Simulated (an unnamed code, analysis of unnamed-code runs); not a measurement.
# The antisite P_B in BP (F-43m) at charge +1

Aim: the structure, spin and electronic states of P_B in BP (F-43m) with charge +1. The model is a cell of 64 host atoms with 1 B taken out and 1 P put in.

Method: plane-wave PAW DFT, LDA; relaxation and single points of a defect supercell at fixed charge in a uniform background, in the unnamed code.

## 1. The structure

The cell holds 64 atoms: 31 B and 33 P. Cell: a = 8.981 Å, b = 8.981 Å, c = 8.981 Å, α = 90.0°, β = 90.0°, γ = 90.0°. It derives from BP (space group F-43m). Nearest the centre at fractional (0.500, 0.500, 0.500): P57 at 0.00 Å, P8 at 1.94 Å, P53 at 1.94 Å, P31 at 1.94 Å, P46 at 1.94 Å, B27 at 3.18 Å, B19 at 3.18 Å, B12 at 3.18 Å. The cell carries charge +1.

Known beforehand: the electronic dielectric constant, 9.30, and the static one, 9.45, computed on the host (DFPT, PBEsol, on the LDA cell), and a cell off the functional's own equilibrium shifts the ionic part.

The cell's shortest repeat is 9.0 Å.

The total moment is held at 1 μB.

## 2. Relaxing the atoms, LDA

Each atom starts 0.05 Å or so off its site in a random direction: a symmetric start keeps its symmetry, and would miss off-centre moves and Jahn–Teller distortions. Forces are taken at the zone centre alone. The cell holds 1 electron fewer than the neutral one, with a uniform background that keeps it neutral on the whole. The electron count is odd, so at least one spin is unpaired; this run locks the moment at 1 μB.

qp1_M1.relax_smeared/input.yaml reads:

```yaml
crystal:
  lattice:
    - [8.98063008, 0.0, 0.0]
    - [0.0, 0.0, -8.98063008]
    - [0.0, 8.98063008, 0.0]
  atoms:
    - { symbol: B, position: [0.0, 0.0, 0.0] }
    - { symbol: B, position: [0.0, 0.25, 0.25] }
    - { symbol: B, position: [0.25, 0.0, 0.25] }
    - { symbol: B, position: [0.25, 0.25, 0.0] }
    - { symbol: P, position: [0.125, 0.125, 0.375] }
    - { symbol: P, position: [0.125, 0.375, 0.125] }
    - { symbol: P, position: [0.375, 0.125, 0.125] }
    - { symbol: P, position: [0.375, 0.375, 0.375] }
    - { symbol: B, position: [0.0, 0.0, 0.5] }
    - { symbol: B, position: [0.0, 0.25, 0.75] }
    - { symbol: B, position: [0.25, 0.0, 0.75] }
    - { symbol: B, position: [0.25, 0.25, 0.5] }
    - { symbol: P, position: [0.125, 0.125, 0.875] }
    - { symbol: P, position: [0.125, 0.375, 0.625] }
    - { symbol: P, position: [0.375, 0.125, 0.625] }
    - { symbol: P, position: [0.375, 0.375, 0.875] }
    - { symbol: B, position: [0.0, 0.5, 0.0] }
    - { symbol: B, position: [0.0, 0.75, 0.25] }
    - { symbol: B, position: [0.25, 0.5, 0.25] }
    - { symbol: B, position: [0.25, 0.75, 0.0] }
    - { symbol: P, position: [0.125, 0.625, 0.375] }
    - { symbol: P, position: [0.125, 0.875, 0.125] }
    - { symbol: P, position: [0.375, 0.625, 0.125] }
    - { symbol: P, position: [0.375, 0.875, 0.375] }
    - { symbol: B, position: [0.0, 0.5, 0.5] }
    - { symbol: B, position: [0.0, 0.75, 0.75] }
    - { symbol: B, position: [0.25, 0.5, 0.75] }
    - { symbol: B, position: [0.25, 0.75, 0.5] }
    - { symbol: P, position: [0.125, 0.625, 0.875] }
    - { symbol: P, position: [0.125, 0.875, 0.625] }
    - { symbol: P, position: [0.375, 0.625, 0.625] }
    - { symbol: P, position: [0.375, 0.875, 0.875] }
    - { symbol: B, position: [0.5, 0.0, 0.0] }
    - { symbol: B, position: [0.5, 0.25, 0.25] }
    - { symbol: B, position: [0.75, 0.0, 0.25] }
    - { symbol: B, position: [0.75, 0.25, 0.0] }
    - { symbol: P, position: [0.625, 0.125, 0.375] }
    - { symbol: P, position: [0.625, 0.375, 0.125] }
    - { symbol: P, position: [0.875, 0.125, 0.125] }
    - { symbol: P, position: [0.875, 0.375, 0.375] }
    - { symbol: B, position: [0.5, 0.0, 0.5] }
    - { symbol: B, position: [0.5, 0.25, 0.75] }
    - { symbol: B, position: [0.75, 0.0, 0.75] }
    - { symbol: B, position: [0.75, 0.25, 0.5] }
    - { symbol: P, position: [0.625, 0.125, 0.875] }
    - { symbol: P, position: [0.625, 0.375, 0.625] }
    - { symbol: P, position: [0.875, 0.125, 0.625] }
    - { symbol: P, position: [0.875, 0.375, 0.875] }
    - { symbol: B, position: [0.5, 0.5, 0.0] }
    - { symbol: B, position: [0.5, 0.75, 0.25] }
    - { symbol: B, position: [0.75, 0.5, 0.25] }
    - { symbol: B, position: [0.75, 0.75, 0.0] }
    - { symbol: P, position: [0.625, 0.625, 0.375] }
    - { symbol: P, position: [0.625, 0.875, 0.125] }
    - { symbol: P, position: [0.875, 0.625, 0.125] }
    - { symbol: P, position: [0.875, 0.875, 0.375] }
    - { symbol: P, position: [0.5, 0.5, 0.5] }
    - { symbol: B, position: [0.5, 0.75, 0.75] }
    - { symbol: B, position: [0.75, 0.5, 0.75] }
    - { symbol: B, position: [0.75, 0.75, 0.5] }
    - { symbol: P, position: [0.625, 0.625, 0.875] }
    - { symbol: P, position: [0.625, 0.875, 0.625] }
    - { symbol: P, position: [0.875, 0.625, 0.625] }
    - { symbol: P, position: [0.875, 0.875, 0.875] }
  host:
    repeats: [2, 2, 2]
    atoms:
      - { symbol: B, position: [0.0, 0.0, 0.0] }
      - { symbol: B, position: [0.0, 0.5, 0.5] }
      # ... 6 more atoms of the perfect host
total_charge: 1
basis:
  ecutwfc: 420
  xc_grid: 2
hamiltonian:
  xc: lda
kpoints:
  mp_grid: { grid: [1, 1, 1] }
magnetization:
  spin_polarized: true
  initial_magnetization: 1
  spin_locking: { lock_magnetization: hard }
scf:
  occupations: { method: fermi_dirac, width: 0.01 }
  max_iter: 80
output:
  forces: true
  charged_corrections:
    epsilon: 9.3
    static_epsilon: 9.45
    defect_position: [0.5, 0.5, 0.5]
relax:
  f_tol: 0.01
  max_steps: 80
  random_displacement: { amplitude: 0.05, seed: 1361 }
checkpoint:
  write: "../qp1_M1.relax_smeared.run"
  compress: false
  write_wavefunctions: true
  write_every: 100000
```

Run with:

```
$ dft run input.yaml --threads 4 --pin off --max-ram 7536MiB --backend cpu --events-out ev --progress --plain --runs-dir out
```

Numbers of over 12 decimals in the logs are rounded to 6 here.

Output:

```text
[... repeated set-up lines and file paths are left out, and long positions are rounded to six places ...]
Engine: dft, aarch64-unknown-linux-gnu
Pseudopotentials: kind: paw
Pseudopotential: B, paw, valence charge 3, recommended cutoff 420 eV (normal), B.paw
Pseudopotential: P, paw, valence charge 5, recommended cutoff 420 eV (normal), P.paw
Functional definition: SPW92
  exchange = slater_x
  correlation = pw_c
Crystal: 64 atoms, lattice volume = 724.303 Å³
Basis set: ecut = 420 eV, 14147 PW (Γ), exchange–correlation on 128×128×128 points (8 copies of the dense FFT grid, shifted against one another)
Bands: 193, of which v1, the nominal top of the filled ones, is band 129 counted from 1 (128 counted from 0)
Symmetry: 1 space group operations
k-points: 1
Non-local potential: B, projectors of the file, l = 0: 2, l = 1: 2, l = 2: 1
Non-local potential: P, projectors of the file, l = 0: 2, l = 1: 2, l = 2: 2
PAW form: soft (Blöchl's): semilocal exchange-correlation on the pseudo side does not see the compensation charge
PAW frozen core: B, regenerated for the run's functional, and the local potential with it (the file was generated under x = pbe(κ = 0.804, μ = 0.219515), c = pbe(β = 0.066725))
PAW frozen core: P, regenerated for the run's functional, and the local potential with it (the file was generated under x = pbe(κ = 0.804, μ = 0.219515), c = pbe(β = 0.066725))
PAW one-centre angular grid: B, 110 points (default); XC on 64 Gauss nodes
PAW one-centre angular grid: P, 110 points (default); XC on 64 Gauss nodes
Initial density: superposition of atomic densities (chi_scale 0.1, normalization cell)
Starting moments: Σ|m| = 1 μB on 64 of 64 sites
Initial wavefunctions: pseudopotential atomic-orbital guess
Functional: x = slater, c = lda
SCF iter   1: F=—  HF=-28654.314885 eV  |F-HF|=—  |Δ(HF+E_count)|=         —  Δρ=4.98e-2 (↑4.92e-2 ↓4.98e-2)  dr2=8.06e1  dr2_m=4.14e-3  M=1.000 μB ∫|m|=1.000 μB  β_m=0.30  ethr=3.10e-3  ⟨swp⟩=8.0  Hψ=1970  notcnv=0  defer=62
preconditioner: auto → Kerker (q_TF=auto, 2.296 Å⁻¹)  [metal: Δε(μ)=0.003 eV  Ē_g=11.135 eV  σ=0.010 eV  W_gap=0.07  n_scr=146 (ndim 8)  ℏωp=22.1 eV  f_vac=0.000  D(μ)=52.10/eV (n_scr^D=586)]
spin=Collinear: Kerker preconditioning applied to the charge; magnetization (m = ρ↑ − ρ↓) channel mixes plain (no charge-response kernel on spin).
SCF iter   2: F=—  HF=-28639.590926 eV  |F-HF|=—  |Δ(HF+E_count)|=    1.47e1  Δρ=3.49e-2 (↑3.44e-2 ↓3.49e-2)  dr2=3.94e1  dr2_m=3.29e-3  M=1.000 μB ∫|m|=1.001 μB  β_m=0.62  ethr=3.10e-3  ⟨swp⟩=2.0  Hψ=628  notcnv=0  defer=112
SCF iter   3: F=—  HF=-28625.625182 eV  |F-HF|=—  |Δ(HF+E_count)|=    1.40e1  Δρ=5.68e-3 (↑5.56e-3 ↓5.68e-3)  dr2=1.33e0  dr2_m=1.35e-3  M=1.000 μB ∫|m|=1.045 μB  β_m=0.79  ethr=3.10e-3  ⟨swp⟩=3.5  Hψ=563  notcnv=0  defer=112
SCF iter   4: F=—  HF=-28625.260027 eV  |F-HF|=—  |Δ(HF+E_count)|=   3.65e-1  Δρ=1.43e-3 (↑1.43e-3 ↓1.30e-3)  dr2=5.86e-2  dr2_m=7.29e-4  M=1.000 μB ∫|m|=1.022 μB  β_m=0.90  ethr=5.19e-4  ⟨swp⟩=4.0  Hψ=769  notcnv=0  defer=112
SCF iter   5: F=—  HF=-28625.257287 eV  |F-HF|=—  |Δ(HF+E_count)|=   2.74e-3  Δρ=2.29e-4 (↑2.29e-4 ↓2.29e-4)  dr2=3.87e-3  dr2_m=1.85e-5  M=1.000 μB ∫|m|=1.021 μB  β_m=0.95  ethr=2.28e-5  ⟨swp⟩=3.0  Hψ=515  notcnv=0  defer=112
SCF iter   6: F=—  HF=-28625.256864 eV  |F-HF|=—  |Δ(HF+E_count)|=   4.22e-4  Δρ=7.37e-5 (↑7.37e-5 ↓6.56e-5)  dr2=9.16e-4  dr2_m=3.22e-6  M=1.000 μB ∫|m|=1.021 μB  β_m=0.97  ethr=1.51e-6  ⟨swp⟩=3.0  Hψ=381  notcnv=0  defer=112
SCF iter   7: F=—  HF=-28625.257403 eV  |F-HF|=—  |Δ(HF+E_count)|=   5.38e-4  Δρ=3.21e-5 (↑3.21e-5 ↓3.16e-5)  dr2=1.41e-4  dr2_m=1.33e-7  M=1.000 μB ∫|m|=1.022 μB  β_m=0.99  ethr=3.57e-7  ⟨swp⟩=2.0  Hψ=439  notcnv=0  defer=112
SCF iter   8: F=—  HF=-28625.257375 eV  |F-HF|=—  |Δ(HF+E_count)|=   2.75e-5  Δρ=2.06e-5 (↑2.06e-5 ↓9.39e-6)  dr2=1.12e-5  dr2_m=6.71e-7  M=1.000 μB ∫|m|=1.022 μB  β_m=0.99  ethr=5.50e-8  ⟨swp⟩=2.0  Hψ=519  notcnv=0  defer=112
SCF iter   9: F=—  HF=-28625.257374 eV  |F-HF|=—  |Δ(HF+E_count)|=   1.27e-6  Δρ=7.37e-6 (↑7.37e-6 ↓2.82e-6)  dr2=1.29e-6  dr2_m=7.64e-8  M=1.000 μB ∫|m|=1.022 μB  β_m=1.00  ethr=9.73e-10  ⟨swp⟩=5.0  Hψ=1098  notcnv=0
SCF iter  10: F=—  HF=-28625.257374 eV  |F-HF|=—  |Δ(HF+E_count)|=   2.04e-7  Δρ=2.56e-6 (↑2.56e-6 ↓1.28e-6)  dr2=9.74e-8  dr2_m=1.29e-8  M=1.000 μB ∫|m|=1.022 μB  β_m=1.00  ethr=5.01e-10  ⟨swp⟩=3.5  Hψ=912  notcnv=0
SCF iter  11: F=-28625.257374 eV  HF=-28625.257374 eV  |F-HF|=1.89e-8  |Δ(HF+E_count)|=  5.28e-10  Δρ=6.82e-7 (↑6.82e-7 ↓4.38e-7)  dr2=2.46e-8  dr2_m=5.38e-10  M=1.000 μB ∫|m|=1.022 μB  ethr=3.79e-11  ⟨swp⟩=2.5  Hψ=654  notcnv=0
SCF 1 converged in 11 iterations: F = -28625.257374 eV  dr2 = 2.46e-8
  greatest PAW one-centre occupation: 0.792 electrons in one spin orbital (limit 2), on the P atom at site 56 (counted from 0), in its partial waves of l = 0
relax step   1: F+E_penalty+E_count = -28625.25737367 eV  Δ(F+E_penalty+E_count) = +0.000e0 eV  max|allowed force component| = 3.715e0 eV/Å  Δτ_max = 0.0000 Å  (11 SCF iters, dr2 threshold 2.50e-6 eV, accepted)
[... the SCF cycles and remarks between the steps are left out from here to the last step ...]
relax step   2: F+E_penalty+E_count = -28628.48247735 eV  Δ(F+E_penalty+E_count) = -3.225e0 eV  max|allowed force component| = 1.143e0 eV/Å  Δτ_max = 0.1879 Å  (6 SCF iters, dr2 threshold 1.00e-4 eV, accepted)
relax step   3: F+E_penalty+E_count = -28629.07781534 eV  Δ(F+E_penalty+E_count) = -5.953e-1 eV  max|allowed force component| = 3.003e-1 eV/Å  Δτ_max = 0.0604 Å  (5 SCF iters, dr2 threshold 8.17e-5 eV, accepted)
relax step   4: F+E_penalty+E_count = -28629.09000177 eV  Δ(F+E_penalty+E_count) = -1.219e-2 eV  max|allowed force component| = 2.090e-2 eV/Å  Δτ_max = 0.0277 Å  (5 SCF iters, dr2 threshold 6.22e-6 eV, accepted)
SCF iter   1: F=—  HF=-28629.089500 eV  |F-HF|=—  |Δ(HF+E_count)|=         —  Δρ=5.78e-5 (↑5.66e-5 ↓5.78e-5)  dr2=6.73e-5  dr2_m=4.14e-7  M=1.000 μB ∫|m|=1.060 μB  β_m=0.30  ethr=2.64e-7  ⟨swp⟩=5.0  Hψ=900  notcnv=0  defer=118
SCF iter   2: F=—  HF=-28629.090146 eV  |F-HF|=—  |Δ(HF+E_count)|=   6.47e-4  Δρ=4.13e-5 (↑4.02e-5 ↓4.13e-5)  dr2=3.15e-5  dr2_m=2.16e-7  M=1.000 μB ∫|m|=1.060 μB  β_m=0.64  ethr=2.62e-8  ⟨swp⟩=2.0  Hψ=451  notcnv=0  defer=118
SCF iter   3: F=—  HF=-28629.090138 eV  |F-HF|=—  |Δ(HF+E_count)|=   8.07e-6  Δρ=4.39e-6 (↑4.15e-6 ↓4.39e-6)  dr2=3.09e-7  dr2_m=4.06e-9  M=1.000 μB ∫|m|=1.060 μB  β_m=0.73  ethr=1.22e-8  ⟨swp⟩=2.5  Hψ=466  notcnv=0  defer=118
SCF iter   4: F=-28629.090138 eV  HF=-28629.090138 eV  |F-HF|=2.00e-9  |Δ(HF+E_count)|=   3.63e-8  Δρ=8.20e-7 (↑7.55e-7 ↓8.20e-7)  dr2=1.33e-8  dr2_m=1.52e-10  M=1.000 μB ∫|m|=1.060 μB  ethr=3.89e-11  ⟨swp⟩=4.0  Hψ=1048  notcnv=0
SCF 5 converged in 4 iterations: F = -28629.090138 eV  dr2 = 1.33e-8
relax step   5: F+E_penalty+E_count = -28629.09013836 eV  Δ(F+E_penalty+E_count) = -1.366e-4 eV  max|allowed force component| = 8.162e-4 eV/Å  Δτ_max = 0.0016 Å  (4 SCF iters, accepted)
NSCF: frozen V_eff on 1 k-points
the band table was solved once a step of the walk had ended and its energy, with any forces and stress, was formed, with the checks that follow a solve (2137 applications of the Hamiltonian). They found nothing against the state; [...]
SCF converged after 4 iterations
Magnetization: 1.0000 μB (129.0000 up, 128.0000 down)
Absolute magnetization: 1.0632 μB (∫|ρ↑−ρ↓|, with the PAW one-centre terms)
Spin contamination: 0.0005 ħ² per cell (⟨S²⟩ above its minimum at these occupations)
Per-site moments (μB) at R_I (Å): [(0.00495847, 0.802700), (0.00160124, 0.800138), (0.00160078, 0.800134), [... 61 left out ...]
Free energy (F): -28629.090138 eV
Harris-Foulkes:  -28629.090138 eV  (|F-HF|=2.00e-9)
Internal energy: -28629.090138 eV  (E = F + TS)
E sigma→0 (E₀):  -28629.090138 eV
Fermi energy:    10.268927 (↑ 10.513377, ↓ 9.992094) eV
--- Per-component energies (eV) ---
  E_band       = 787.494634
  E_kinetic    = 4005.018170
  E_local      = -2190.583827  (includes V_loc(G=0)·N_el)
  E_nonlocal   = 1525.719253
  E_hartree    = 541.572488
  E_xc         = -3066.458925
  E_vxc        = -3261.162606  (∫ρ·V_xc dr)
  E_paw        = -20076.778112  (= ΣΔE_a)
  E_vpaw       = -374.641365  (= ΣTr[D̂ρ^β])
  E_aug_tail   = -0.000010  (compensation charges beyond the density's cutoff)
  E_ewald      = -9372.872637
  E_core_change = 5.293462  (= ΣΔE_core)
  E_smearing   = -0.000000  (= −TS)
  E_closure    = -0.000000  (closes the sum)
  E_deformation_potential = 16.913934  (in the stress; not in F)
  Σ components = -28629.090138   (vs F -28629.090138, Δ=0.00e0)
--- Forces (eV/Å), atoms counted from 1 ---
  atom   1  B     -0.00004340     0.00009391    -0.00022375
  atom   2  B     -0.00005430    -0.00001737    -0.00012161
  [... 5 atoms left out ...]
  atom   8  P      0.00050442     0.00010618     0.00011134
  [... 3 atoms left out ...]
  atom  12  B      0.00005907     0.00025790     0.00016394
  [... 6 atoms left out ...]
  atom  19  B      0.00011332    -0.00021661    -0.00005489
  [... 7 atoms left out ...]
  atom  27  B     -0.00031906     0.00012955     0.00012104
  [... 3 atoms left out ...]
  atom  31  P      0.00081649    -0.00024421     0.00027868
  [... 10 atoms left out ...]
  atom  42  B     -0.00005024    -0.00006129    -0.00013634
  [... 1 atom left out ...]
  atom  44  B      0.00000810     0.00005528    -0.00026143
  [... 1 atom left out ...]
  atom  46  P     -0.00026905    -0.00018762     0.00008645
  [... 6 atoms left out ...]
  atom  53  P      0.00007797    -0.00031765     0.00047021
  [... 3 atoms left out ...]
  atom  57  P     -0.00031409     0.00027867     0.00049769
  [... 7 atoms left out ...]
  max |Σ_I F_I| component: 1.88e-5 eV/Å
--- Charged-cell corrections in eV (Makov–Payne, q = +1.000 e, ε = 9.450) ---
  F (periodic)     = -28629.090138  (uncorrected; the corrections below are reported, never added to it)
  E_corr1          = +0.240707  (monopole, q²α_M/2εL)
  F Makov-Payne    = -28628.849432  (F + E_corr1; no measured alignment; for a localised charge, not one spread in a band: unchecked)
  no potential alignment in this run, which stands beside a crystal: run the host's input off dft write-host-input, and read the two finished runs by dft place-levels (neither reads a slab, a wire or a sheet, whose cell leaves a vacuum)
--- Band table (eV) ---
  k-point 0 ↑: bands = ["-6.3216", "-5.1763", "-4.6691", "-4.6691", [... 185 left out ...] "16.1491", "16.1491", "16.2168", "16.2169"]
  k-point 0 ↓: bands = ["-6.2889", "-5.1472", "-4.6392", "-4.6391", [... 185 left out ...] "16.1663", "16.1663", "16.2325", "16.2325"]
--- Relaxed structure (5 steps of the walk, 5 accepted, 0 SCFs on fresh bases) ---
  F+E_penalty+E_count = -28629.09013836 eV   max|allowed force component| = 8.162e-4 eV/Å
  atoms:
    - { symbol: B, position: [-0.000305, 6.246441801025993e-5, -0.000733] }
    - { symbol: B, position: [-0.000459, 0.249989, 0.249190] }
    [... 5 atoms left out ...]
    - { symbol: P, position: [0.359925, 0.360296, 0.359495] }
    [... 3 atoms left out ...]
    - { symbol: B, position: [0.247012, 0.247380, 0.500517] }
    [... 6 atoms left out ...]
    - { symbol: B, position: [0.247009, 0.501316, 0.246580] }
    [... 7 atoms left out ...]
    - { symbol: B, position: [0.247010, 0.498812, 0.751953] }
    [... 3 atoms left out ...]
    - { symbol: P, position: [0.359920, 0.639833, 0.639034] }
    [... 10 atoms left out ...]
    - { symbol: B, position: [0.498446, 0.247378, 0.751953] }
    [... 1 atom left out ...]
    - { symbol: B, position: [0.752385, 0.247378, 0.498017] }
    [... 1 atom left out ...]
    - { symbol: P, position: [0.639471, 0.360295, 0.639041] }
    [... 6 atoms left out ...]
    - { symbol: P, position: [0.639468, 0.639847, 0.359496] }
    [... 3 atoms left out ...]
    - { symbol: P, position: [0.499702, 0.500070, 0.499263] }
    [... 7 atoms left out ...]
```

Wall time 32 s (4 threads of Arm Neoverse V1, shared host); peak memory 1.1 GiB.

Step by step:

```
step  energy less that of the first step (eV)  largest force component (eV/Å)
   1                                   0.0000                          3.7154
   2                                  -3.2251                          1.1431
   3                                  -3.8204                          0.3003
   4                                  -3.8326                          0.0209
   5                                  -3.8328                          0.0008
```

The atoms that moved most (Å, from the sites as typed, ahead of the random displacement, the mean shift of all atoms taken out):

```
atom      dx      dy      dz  length
 P53   0.133  -0.133  -0.133   0.230
 P46   0.133   0.133   0.133   0.230
 P31  -0.133   0.133  -0.133   0.230
  P8  -0.133  -0.133   0.133   0.230
 B60   0.024   0.011  -0.024   0.036
 B59   0.024   0.024  -0.011   0.036
 B50  -0.011  -0.024  -0.024   0.036
 B34   0.011  -0.024   0.024   0.036
```

The largest force component ends at 0.0008 eV/Å, within the tolerance of 0.01 eV/Å. The energy fell by 3.83 eV, counted from the randomly displaced start.

Neighbours of P57 at the end:

```
atom  distance (Å)
 P53         2.174
 P31         2.174
  P8         2.174
 P46         2.174
 B58         3.209
 B51         3.209
 B60         3.209
 B50         3.209
 B28         3.209
 B44         3.209
 B19         3.209
 B34         3.209
 B59         3.209
 B12         3.209
 B42         3.209
 B27         3.209
```

(Part 1 of 2 ends here.)

[Logs are printed without paths, hosts, clocks, repeated set-up lines and the standing remarks that a program may print on its own settings, such as how far it seeks lower states.]

[Hosts, paths, dates, database ids (printed as entryN), source tags and the programs' standing remarks are cut or masked in the printed files.]

[A defect's name tells the site on which it was built; relaxed atoms can leave that site.]

[For some hosts the program warned that the k-mesh of the response run may be too coarse for force constants and the static dielectric constant; such warnings are not shown here.]
